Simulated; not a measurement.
# Formation energy and levels of the substitutional impurity Li_Si in SiC (F-43m)

Aim: at which Fermi levels does Li_Si in SiC (F-43m) change its charge? The model is a cell of 54 host atoms with 1 Si taken out and 1 Li put in.

Main program and level: unnamed code; place-levels on r2SCAN runs: charge-transition levels and formation energies with image-charge correction and potential alignment at the atomic sites; PAW set soft_1.

**What experiment says.**

“Insight into the structural, elastic and electronic properties of a new orthorhombic 6O-SiC polytype” (2020, pmc:7200658) quotes from earlier work for SiC, cubic 3C zincblende (literature value): band gap (indirect gap) 2.4 eV [literature value; measurement temperature and method not stated].

## Step 1: Set-up

The cell holds 54 atoms: 26 Si, 27 C and 1 Li. Cell: a = 9.242 Å, b = 9.242 Å, c = 9.242 Å, α = 60.0°, β = 60.0°, γ = 60.0°. It derives from SiC (space group F-43m). Nearest the centre at fractional (0.333, 0.667, 0.667): Li35 at 0.00 Å, C30 at 1.89 Å, C34 at 1.89 Å, C36 at 1.89 Å, C18 at 1.89 Å, Si25 at 3.08 Å, Si23 at 3.08 Å, Si13 at 3.08 Å.

Screening for the image-charge correction: ε∞ = 7.06, ε0 = 10.43, computed on the host (DFPT, PBEsol, on the r2SCAN cell), and a cell off the functional's own equilibrium shifts the ionic part.

The cell's shortest repeat is 9.2 Å.

## Step 2: What was run first

A transition level is the Fermi level at which two charge states cost the same, so each charge needs its own total energy, at its own relaxed structure.

Random displacements of about 0.05 Å break the site symmetry at the start, so that the relaxation can reach a distorted minimum if there is one. Forces are taken on a 2×2×2 shifted mesh. The cell holds 2 electrons more than the neutral one, with a uniform background that keeps it neutral on the whole. The electron count is odd, so at least one spin is unpaired; this run locks the moment at 1 μB.

The sampling was tested on the host first: at the k-points planned (1x1x1 shifted 0.25 0.25 0.25) its energy lies 0.119 eV an atom from the dense-mesh value, so the final energies take a denser sampling.

One state's input; the others differ in charge, spin, start and seed, and in occupations where the table says so.

File qm2_M1.relax/input.yaml:

```yaml
crystal:
  lattice:
    - [0.0, 6.53488873, 6.53488873]
    - [6.53488873, 0.0, 6.53488873]
    - [6.53488873, 6.53488873, 0.0]
  atoms:
    - { symbol: Si, position: [0.0, 0.0, 0.0] }
    - { symbol: C, position: [0.08333333, 0.08333333, 0.08333333] }
[... 2 atom lines left out ...]
    - { symbol: Si, position: [0.0, 0.0, 0.66666667] }
    - { symbol: C, position: [0.08333333, 0.08333333, 0.75] }
[... 6 atom lines left out ...]
    - { symbol: Si, position: [0.0, 0.66666667, 0.0] }
    - { symbol: C, position: [0.08333333, 0.75, 0.08333333] }
[... 2 atom lines left out ...]
    - { symbol: Si, position: [0.0, 0.66666667, 0.66666667] }
    - { symbol: C, position: [0.08333333, 0.75, 0.75] }
[... 2 atom lines left out ...]
    - { symbol: Si, position: [0.33333333, 0.0, 0.33333333] }
[... 1 atom line left out ...]
    - { symbol: Si, position: [0.33333333, 0.0, 0.66666667] }
[... 1 atom line left out ...]
    - { symbol: Si, position: [0.33333333, 0.33333333, 0.0] }
    - { symbol: C, position: [0.41666667, 0.41666667, 0.08333333] }
[... 2 atom lines left out ...]
    - { symbol: Si, position: [0.33333333, 0.33333333, 0.66666667] }
    - { symbol: C, position: [0.41666667, 0.41666667, 0.75] }
    - { symbol: Si, position: [0.33333333, 0.66666667, 0.0] }
[... 1 atom line left out ...]
    - { symbol: Si, position: [0.33333333, 0.66666667, 0.33333333] }
    - { symbol: C, position: [0.41666667, 0.75, 0.41666667] }
    - { symbol: Li, position: [0.33333333, 0.66666667, 0.66666667] }
    - { symbol: C, position: [0.41666667, 0.75, 0.75] }
[... 10 atom lines left out ...]
    - { symbol: Si, position: [0.66666667, 0.33333333, 0.66666667] }
[... 3 atom lines left out ...]
    - { symbol: Si, position: [0.66666667, 0.66666667, 0.33333333] }
[... 1 atom line left out ...]
    - { symbol: Si, position: [0.66666667, 0.66666667, 0.66666667] }
    - { symbol: C, position: [0.75, 0.75, 0.75] }
  host:
    repeats: [3, 3, 3]
    atoms:
      - { symbol: Si, position: [0.0, 0.0, 0.0] }
      - { symbol: C, position: [0.25, 0.25, 0.25] }
total_charge: -2
basis:
  ecutwfc: 500
  xc_grid: 2
hamiltonian:
  xc: r2scan
  pseudopotentials: { kind: paw, paw: { folder: soft_1 } }
kpoints:
  mp_grid: { grid: [2, 2, 2], shift: [0.5, 0.5, 0.5] }
magnetization:
  spin_polarized: true
  initial_magnetization: 1
  spin_locking: { lock_magnetization: hard }
scf:
  occupations: { method: fixed }
  max_iter: 100
output:
  forces: true
  charged_corrections:
    epsilon: 7.06
    static_epsilon: 10.43
    defect_position: [0.333333, 0.666667, 0.666667]
relax:
  f_tol: 0.02
  max_steps: 80
  random_displacement: { amplitude: 0.05, seed: 8414 }
checkpoint:
  write: "../qm2_M1.relax.run"
  compress: false
  write_wavefunctions: true
  write_every: 100000
```

The run is started by

```bash
> dft run input.yaml --threads 4 --pin off --max-ram 7536MiB --backend cpu --events-out ev --progress --plain --runs-dir out
```

The run of this state that the levels use, under r2SCAN:

File qm2_M1.point/input.yaml:

```yaml
crystal:
  checkpoint: "../qm2_M1.relax.run"
  host: checkpoint
total_charge: -2
basis:
  ecutwfc: 500
  xc_grid: 2
hamiltonian:
  xc: r2scan
  pseudopotentials: { kind: paw, paw: { folder: soft_1 } }
kpoints:
  mp_grid: { grid: [2, 2, 2], shift: [0.5, 0.5, 0.5] }
magnetization:
  spin_polarized: true
  initial_magnetization: 1
  spin_locking: { lock_magnetization: hard }
scf:
  occupations: { method: fixed }
  max_iter: 100
output:
  forces: true
  eigenvalues: true
  charged_corrections:
    epsilon: 7.06
    static_epsilon: 10.43
    defect_position: [0.333333, 0.666667, 0.666667]
  eigenstates: { localisation: true }
  populations: true
  efg: {}
checkpoint:
  read: "../qm2_M1.relax.run"
  write: "../qm2_M1.point.run"
  compress: false
  write_wavefunctions: false
  write_every: 100000
```

Relaxations under r2SCAN at a 2×2×2 shifted mesh; times on 4 threads of Intel Xeon Platinum 8259CL at 2.50GHz (Skylake/Cascade Lake), shared host:

| charge | moment (μB) | occupations | outcome | steps | largest displacement against the far atoms (Å) | time |
| --- | --- | --- | --- | --- | --- | --- |
| −2 | 1 | fixed | converged | 8 | 0.16 | 10 min |
| −1 | 0 | fixed | converged | 8 | 0.18 | 6.5 min |
| −1 | 2 | fixed | converged | 6 | 0.17 | 6.4 min |
| 0 | 1 | fixed | converged | 6 | 0.22 | 8.1 min |
| 0 | 3 | fixed | converged | 5 | 0.20 | 5.5 min |
| +1 | 0 | fixed | converged | 9 | 0.25 | 4.1 min |
| +1 | 2 | fixed | converged | 6 | 0.24 | 7.5 min |

Single points under r2SCAN at a 2×2×2 shifted mesh; times on 4 threads of Intel Xeon Platinum 8259CL at 2.50GHz (Skylake/Cascade Lake), shared host:

| charge | moment (μB) | occupations | outcome | time |
| --- | --- | --- | --- | --- |
| −2 | 1 | fixed | converged | 59 s |
| −1 | 0 | fixed | converged | 38 s |
| −1 | 2 | fixed | converged | 60 s |
| 0 | 1 | fixed | converged | 47 s |
| 0 | 3 | fixed | converged | 49 s |
| +1 | 0 | fixed | converged | 21 s |
| +1 | 2 | fixed | converged | 60 s |

Distances (Å) from Li35 to the nearest atoms after relaxation with r2SCAN:

| charge | moment (μB) | 1. | 2. | 3. | 4. | 5. | 6. |
| --- | --- | --- | --- | --- | --- | --- | --- |
| −2 | 1 | C 1.97 | C 2.03 | C 2.03 | C 2.09 | Si 3.00 | Si 3.02 |
| −1 | 0 | C 1.96 | C 2.03 | C 2.09 | C 2.12 | Si 2.98 | Si 2.99 |
| −1 | 2 | C 2.04 | C 2.05 | C 2.05 | C 2.05 | Si 3.05 | Si 3.05 |
| 0 | 1 | C 2.07 | C 2.07 | C 2.07 | C 2.11 | Si 3.07 | Si 3.07 |
| 0 | 3 | C 2.07 | C 2.08 | C 2.08 | C 2.08 | Si 3.07 | Si 3.07 |
| +1 | 0 | C 2.08 | C 2.12 | C 2.12 | C 2.12 | Si 3.05 | Si 3.05 |
| +1 | 2 | C 2.08 | C 2.08 | C 2.09 | C 2.21 | Si 3.03 | Si 3.03 |

## Step 3: place-levels, r2SCAN

A charged cell interacts with its images and the background, and its potential has another zero than the host's. place-levels removes the first by a point-charge model, screened by the static dielectric constant since the ions have relaxed around the charge, and the second by comparing potentials at atoms far from the defect.

The host is a run of the defect-free crystal in the same cutoffs, grids and k-points, so that basis and sampling errors cancel in part in the differences. The host is run in a cell of 2 atoms on a matching mesh. Its band edges are searched through the zone by a band path, so the gap is smaller than, or equal to, that on the mesh. Chemical potentials are energies per atom of Si (diamond) and Li (bcc), run with the same functional and cutoff.

File levels.point.yaml:

```yaml
host:
  run: host.point.run
states: [qm2_M1.point.run, qm1.point.run, qm1_M2.point.run, q0_M1.point.run, q0_M3.point.run, qp1.point.run, qp1_M2.point.run]
geometry_from:
  qm2_M1.point.run: qm2_M1.relax.run
  qm1.point.run: qm1.relax.run
  qm1_M2.point.run: qm1_M2.relax.run
  q0_M1.point.run: q0_M1.relax.run
  q0_M3.point.run: q0_M3.relax.run
  qp1.point.run: qp1.relax.run
  qp1_M2.point.run: qp1_M2.relax.run
  host.point.run: host.relax.run
chemical_potentials:
  Si:
    energy: -639.06578
    dataset: <sha256 of the dataset>
  Li:
    energy: -205.132397
    dataset: <sha256 of the dataset>
epsilon: 7.06
static_epsilon: 10.43
vertical:
  - { from: qm2_M1.point.run, to: qm2_M1.point_neutral.run }
  - { from: qm1.point.run, to: qm1.point_neutral.run }
  - { from: qm1_M2.point.run, to: qm1_M2.point_neutral.run }
  - { from: qp1.point.run, to: qp1.point_neutral.run }
  - { from: qp1_M2.point.run, to: qp1_M2.point_neutral.run }
```

The run is started by

```bash
> dft place-levels levels.point.yaml -- --threads 4 --pin off --max-ram 7536MiB
```

Numbers of over 12 decimals in the logs are rounded to 6 here.

Output:

```text
[... repeated set-up lines and file paths are left out, and long positions are rounded to six places ...]
(+1/0) 0.018 eV above the valence edge, 1.692 eV under the conduction edge
(0/-1) 0.790 eV above the valence edge, 0.920 eV under the conduction edge
(-1/-2) 1.596 eV above the valence edge, 0.115 eV under the conduction edge
formation energy of charge +1: +5.396 eV with the Fermi level at the valence edge
formation energy of charge 0: +5.415 eV with the Fermi level at the valence edge
formation energy of charge -1: +6.205 eV with the Fermi level at the valence edge
formation energy of charge -2: +7.800 eV with the Fermi level at the valence edge
vertical -2 to 0: no energy, since no alignment is typed
  the change from vertical[0].from (qm2_M1.point.run) to vertical[0].to (qm2_M1.point_neutral.run): by its potential at epsilon 7.06 it stands at 0.399 0.743 0.717, with an rms radius of about 2.0 Å (1.1 0.9 1.3 Å across the planes of the cell's vectors); [...]
vertical -1 to 0: no energy, since no alignment is typed
  the change from vertical[1].from (qm1.point.run) to vertical[1].to (qm1.point_neutral.run): by its potential at epsilon 7.06 it stands at 0.381 0.726 0.727, with an rms radius of about 1.5 Å (0.9 0.9 0.7 Å across the planes of the cell's vectors); [...]
vertical -1 to 0: no energy, since no alignment is typed
  the change from vertical[2].from (qm1_M2.point.run) to vertical[2].to (qm1_M2.point_neutral.run): by its potential at epsilon 7.06 it stands at 0.356 0.738 0.739, with an rms radius of about 2.1 Å (1.5 1.0 1.0 Å across the planes of the cell's vectors); [...]
vertical +1 to 0: no energy, since no alignment is typed
[...]
of states[0] (qm2_M1.point.run): it parts from the run at its places by a charge that spreads by about 1.3 Å along one vector (1.3 Å or more is wide), by its potential at epsilon 7.06, taken for that of held ions (one typed too small widens it), where the [...]
  of states[5] (qp1.point.run): it parts from the run at its places by a charge that spreads by about 1.8 Å along one vector (1.3 Å or more is wide), by its potential at epsilon 7.06, taken for that of held ions (one typed too small widens it), where the cell [...]
  of states[3] (q0_M1.point.run): stability_check_not_made
  of states[1] (qm1.point.run): its alignment with the host at atomic sites is doubtful: the mean over the far sites moves by +0.0727 eV from their farther parts to their nearer, more than 0.05 eV. [...]
  of vertical[0].from (qm2_M1.point.run): band_overlap_at_count; stability_check_not_made; of the run under geometry_from: band_overlap_at_count; [...]
  of vertical[0].to (qm2_M1.point_neutral.run): stability_check_not_made
  of vertical[1].from (qm1.point.run): band_overlap_at_count; of the run under geometry_from: band_overlap_at_count
  of vertical[1].to (qm1.point_neutral.run): stability_check_not_made
  of vertical[2].from (qm1_M2.point.run): stability_check_not_made; [...]
  of vertical[2].to (qm1_M2.point_neutral.run): it set out from the moments of a save, which an earlier run chose (saved_moments_taken); seeded_moment_not_kept; stability_check_not_made
  of vertical[3].from (qp1.point.run): it parts from the run at its places by a charge that spreads by about 1.8 Å along one vector (1.3 Å or more is wide), by its potential at epsilon 7.06, taken for that of held ions (one typed too small widens it), where [...]
  of vertical[3].to (qp1.point_neutral.run): stability_check_not_made
  of vertical[4].from (qp1_M2.point.run): stability_check_not_made
  of vertical[4].to (qp1_M2.point_neutral.run): stability_check_not_made
```

Run time: 1.4 s. Hardware: 4 threads of Intel Xeon Platinum 8259CL at 2.50GHz (Skylake/Cascade Lake), shared host.

Levels between the charges placed, in eV above the valence top:

|  | gap (eV) | (+1/0) | (0/−1) | (−1/−2) |
| --- | --- | --- | --- | --- |
| r2SCAN | 1.71 | 0.02 | 0.79 | 1.60 |

Corrections by state:

| charge | moment (μB) | image terms and alignment (eV) | band filling (eV) | ε used | over the lowest of its charge, as the program ranks them, band filling apart (eV) |
| --- | --- | --- | --- | --- | --- |
| +1 | 2.0 | -0.097 | - | 10.43 | 0.000 |
| 0 | 3.0 | 0.000 | - | - | 0.000 |
| −1 | 2.0 | 0.500 | - | 10.43 | 0.000 |
| −2 | 1.0 | 1.402 | - | 10.43 | 0.000 |
| +1 | 0.0 | -0.168 | - | 10.43 | 0.036 |
| 0 | 1.0 | 0.000 | - | - | 0.038 |
| −1 | 0.0 | 0.522 | - | 10.43 | 0.419 |

The charged structures listed were also run neutral, and place-levels reads from each pair, by the potential or the spins, how wide the charge is by which they differ; that can be the carrier of either run.

| charge | rms radius (Å) | spread where it is widest against the cell (Å) | wide from (Å) | reading |
| --- | --- | --- | --- | --- |
| +1 | 1.9 | 1.13 | 1.31 | narrow |
| −1 | 2.1 | 1.52 | 1.31 | wide |
| −2 | 2.0 | 1.32 | 1.31 | wide |

The neutral runs of these pairs need not share the spin of the lowest neutral state, and very wide values only mean spread over the cell.

From the program's caveats on the states, each cut to its opening words:

- charge +1 (2 μB): its alignment with the host at atomic sites is doubtful: the mean over the far sites moves by -0.1613 eV from their farther parts to their nearer, more than [...]
- charge +1 (2 μB), 0 (3 μB), −1 (2 μB), −2 (1 μB), 0 (1 μB): flagged: stability check not made
- charge −1 (2 μB): it parts from the run at its places by a charge that spreads by about 1.5 Å along one vector (1.3 Å or more is wide), by its potential at epsilon 7.06, taken [...]
- charge −1 (2 μB): its alignment with the host at atomic sites is doubtful: the mean over the far sites moves by +0.0901 eV from their farther parts to their nearer, more than [...]
- charge −2 (1 μB): it parts from the run at its places by a charge that spreads by about 1.3 Å along one vector (1.3 Å or more is wide), by its potential at epsilon 7.06, taken [...]
- charge −2 (1 μB): its alignment with the host at atomic sites is doubtful: the mean over the far sites moves by +0.2316 eV from their farther parts to their nearer, more than [...]
- charge −2 (1 μB), −1: filled levels lie above empty ones at the fixed electron count
- charge +1: it parts from the run at its places by a charge that spreads by about 1.8 Å along one vector (1.3 Å or more is wide), by its potential at epsilon 7.06, taken [...]
- charge +1: its alignment with the host at atomic sites is doubtful: the mean over the far sites moves by -0.2638 eV from their farther parts to their nearer, more than [...]
- charge −1: its alignment with the host at atomic sites is doubtful: the mean over the far sites moves by +0.0727 eV from their farther parts to their nearer, more than [...]
- charge −1: the far atoms show a dipole or second moment of the defect's charge, for which the correction takes or leaves out 0.132 eV: further moments aren't read, and [...]

The host's formation energy from the elements is -0.356 eV per atom; it sets how far the chemical potentials can move.

Limit set by the element alone; other compounds of these elements are not counted. Chemical potentials from the elements' reference states: C 0.00 eV, Si -0.71 eV, Li 0.00 eV. Formation energy by charge state (C-rich; gap 1.71 eV):

| charge | at valence top (eV) | at conduction bottom (eV) | correction included (eV) |
| --- | --- | --- | --- |
| +1 | 4.69 | 6.40 | -0.10 |
| 0 | 4.70 | 4.70 | 0.00 |
| −1 | 5.49 | 3.78 | 0.50 |
| −2 | 7.09 | 3.67 | 1.40 |

Fermi level (eV), lowest formation energy (eV) and a bar from the least value:
```
     0.00       4.69 #############################
     0.16       4.70 ##############################
     0.31       4.70 ##############################
     0.47       4.70 ##############################
     0.62       4.70 ##############################
     0.78       4.70 ##############################
     0.93       4.56 ##########################
     1.09       4.41 #####################
     1.24       4.25 #################
     1.40       4.09 ############
     1.55       3.94 ########
     1.71       3.67
```

Limit set by the element alone; other compounds of these elements are not counted. Chemical potentials from the elements' reference states: Si 0.00 eV, C -0.71 eV, Li 0.00 eV. Formation energy by charge state (Si-rich; gap 1.71 eV):

| charge | at valence top (eV) | at conduction bottom (eV) | correction included (eV) |
| --- | --- | --- | --- |
| +1 | 5.40 | 7.11 | -0.10 |
| 0 | 5.41 | 5.41 | 0.00 |
| −1 | 6.20 | 4.49 | 0.50 |
| −2 | 7.80 | 4.38 | 1.40 |

| Fermi level (eV) | lowest formation energy (eV) |
| --- | --- |
| 0.00 | 5.40 |
| 0.16 | 5.41 |
| 0.31 | 5.41 |
| 0.47 | 5.41 |
| 0.62 | 5.41 |
| 0.78 | 5.41 |
| 0.93 | 5.27 |
| 1.09 | 5.12 |
| 1.24 | 4.96 |
| 1.40 | 4.81 |
| 1.55 | 4.65 |
| 1.71 | 4.38 |

## Step 4: Outcome

```
gap of the host                                                          : 1.71 eV (r2SCAN)
level (plus 1/0)                                                         : 0.02 eV above the valence top
level (0/minus 1)                                                        : 0.79 eV above the valence top
level (minus 1/minus 2)                                                  : 1.60 eV above the valence top
lowest of the charges placed, just above the valence top (0.02 eV)       : 0
lowest of the charges placed, just below the conduction bottom (0.02 eV) : −2
lowest formation energy at mid-gap of the charges run, C-rich            : 4.64 eV
lowest formation energy at mid-gap of the charges run, Si-rich           : 5.35 eV
```

In words: Of the charges placed (−2, −1, 0 and +1), the lowest changes at 0.79 eV (0/−1) and 1.60 eV (−1/−2) above the valence top, in a gap of 1.71 eV. (−1/−2) lies nearer to a band edge than the share of the finite-size correction in it (0.90 eV), and that correction holds for a localised charge alone. (+1/0) and (−1/−2) lie 0.02 and 0.11 eV from a band edge, less than the doubt on such levels. Charges below −2 were not placed, so these runs say nothing of levels that involve them. States placed: +1 at 2 μB and 0 μB; 0 at 3 μB and 1 μB; −1 at 2 μB and 0 μB; −2 at 1 μB. Other spin states or structures, where not listed, weren't placed. Li is taken at its element; compounds, which aren't counted here, bound the chemical potentials and would shift these formation energies. The program doubts the alignment of potentials for at least one state, a sign that the cell is small. What this leaves open: r2SCAN makes the gap too small and tends to spread out bound carriers.

Calculation against experiment:

```
                             quantity  measured           r2SCAN
band gap (least gap of the host) (eV)       2.4  1.71 (-0.69 eV)
```

Measured values from pmc:7200658 (2020).

**Verdict.** The band gap is off by -0.69 eV: a clear miss. Local and semilocal functionals usually give gaps below the measured ones. Zero-point and thermal motion shift the measured gap.

[Logs are printed without paths, hosts, clocks, repeated set-up lines and the standing remarks that a program may print on its own settings, such as how far it seeks lower states.]

[Hosts, paths, dates, database ids (printed as entryN), source tags and the programs' standing remarks are cut or masked in the printed files.]

[Where a table of states has a column of steps, it counts the stored structures, which are thinned; the runs took as many ionic steps or more.]

[A defect's name tells the site on which it was built; relaxed atoms can leave that site.]

[For some hosts the program warned that the k-mesh of the response run may be too coarse for force constants and the static dielectric constant; such warnings are not shown here.]
